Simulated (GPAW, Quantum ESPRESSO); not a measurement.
The P K edge of atom 2 in SnP (I4mm), with 1 Sn at 2.55 Å and 4 Sn at 2.74 Å (distorted square pyramidal, site symmetry 4mm), was computed in 2 ways: excited-electron core hole (neutral cell) and no core hole. Program and functional: Quantum ESPRESSO XSpectra, LDA, Lorentzian half width 0.3 eV up to 4 eV, rising linearly to 2.5 eV at 25 eV; cells of 2 and 8 atoms (the run without a hole in the smaller).

Each run is counted from its own lowest empty level or Fermi level and scaled to a mean of 1 over its first 20 eV.

| E (eV) | run 1 | run 2 |
| --- | --- | --- |
| -2.00 | 0.05 | 0.05 |
| -1.25 | 0.08 | 0.08 |
| -0.50 | 0.16 | 0.16 |
| 0.25 | 0.56 | 0.66 |
| 1.00 | 0.69 | 1.07 |
| 1.75 | 1.24 | 0.65 |
| 2.50 | 1.81 | 1.03 |
| 3.25 | 2.02 | 1.52 |
| 4.00 | 2.22 | 1.65 |
| 4.75 | 1.55 | 1.84 |
| 5.50 | 1.41 | 1.72 |
| 6.25 | 1.15 | 1.55 |
| 7.00 | 0.96 | 1.32 |
| 7.75 | 0.74 | 1.20 |
| 8.50 | 0.62 | 0.94 |
| 9.25 | 0.60 | 0.79 |
| 10.00 | 0.62 | 0.71 |
| 10.75 | 0.71 | 0.71 |
| 11.50 | 0.78 | 0.74 |
| 12.25 | 0.83 | 0.78 |
| 13.00 | 0.84 | 0.81 |
| 13.75 | 0.83 | 0.82 |
| 14.50 | 0.85 | 0.81 |
| 15.25 | 0.86 | 0.82 |
| 16.00 | 0.85 | 0.82 |
| 16.75 | 0.83 | 0.81 |
| 17.50 | 0.83 | 0.80 |
| 18.25 | 0.83 | 0.80 |
| 19.00 | 0.83 | 0.79 |
| 19.75 | 0.85 | 0.79 |
| 20.50 | 0.86 | 0.79 |
| 21.25 | 0.88 | 0.80 |
| 22.00 | 0.90 | 0.82 |
| 22.75 | 0.93 | 0.84 |
| 23.50 | 0.96 | 0.87 |
| 24.25 | 0.98 | 0.90 |
| 25.00 | 0.99 | 0.93 |
| 25.75 | 0.99 | 0.94 |
| 26.50 | 0.97 | 0.95 |
| 27.25 | 0.94 | 0.93 |
| 28.00 | 0.92 | 0.92 |
| 28.75 | 0.91 | 0.90 |
| 29.50 | 0.91 | 0.89 |
| 30.25 | 0.91 | 0.89 |
| 31.00 | 0.91 | 0.90 |
| 31.75 | 0.91 | 0.91 |

Question: Which run is which?

Run 1: excited-electron core hole (neutral cell) (area from −2 to 6 eV 9.0, main maxima 2.3 eV (1.91) and 3.9 eV (2.24)). Run 2: no core hole (area from −2 to 6 eV 8.0, main maxima 0.9 eV (1.09) and 4.6 eV (1.91)). With each curve scaled to its own mean, the area from −2 to 6 eV with the hole is 9.0 against 8.0, and the centre of weight from −1 to 20 eV moves by -0.2 eV (first and strongest maxima below 20 eV: 0.9 eV (1.09) and 4.6 eV (1.91) without the hole, 2.3 eV (1.91) and 3.9 eV (2.24) with it); the shape changes all the same, by 28 % r.m.s.

Measured cost of this study's runs, whether or not they are used above (LDA, SnP, cutoff 47 Ry), on shared hosts:

| program | run | atoms | k-mesh | core hole | hardware | wall time |
| --- | --- | --- | --- | --- | --- | --- |
| Quantum ESPRESSO's pw.x | SCF | 2 | 10×10×10 | – | 4 MPI ranks of Arm Neoverse V2 | 8.8 s |
| Quantum ESPRESSO's xspectra.x | a stored spectrum broadened anew | 2 | 11×11×11 | – | 1 thread of Arm Neoverse V2 | 23 s |
| Quantum ESPRESSO's pw.x | SCF | 8 | 5×5×5 | XCH | 4 MPI ranks of Arm Neoverse V2 | 29 s |
| Quantum ESPRESSO's xspectra.x | a stored spectrum broadened anew | 8 | 6×6×6 | XCH | 1 thread of Arm Neoverse V2 | 5.7 s |

Each time is that of one step. Some steps read the files of earlier runs, which need not all be listed here.

[Hosts, paths, dates, database ids (printed as entryN), source tags and the programs' standing remarks are cut or masked in the printed files.]

[Lists of maxima count a maximum above −3 eV only where it reaches 4 % of the highest in the window and stands out from its surroundings by 2 % of it (1.5 % where it reaches 55 %); shoulders and weaker maxima are passed over, and of the rest the first, up to two pre-edge ones and the few strongest are named.]

[This study's Quantum ESPRESSO runs used version 7.5.]
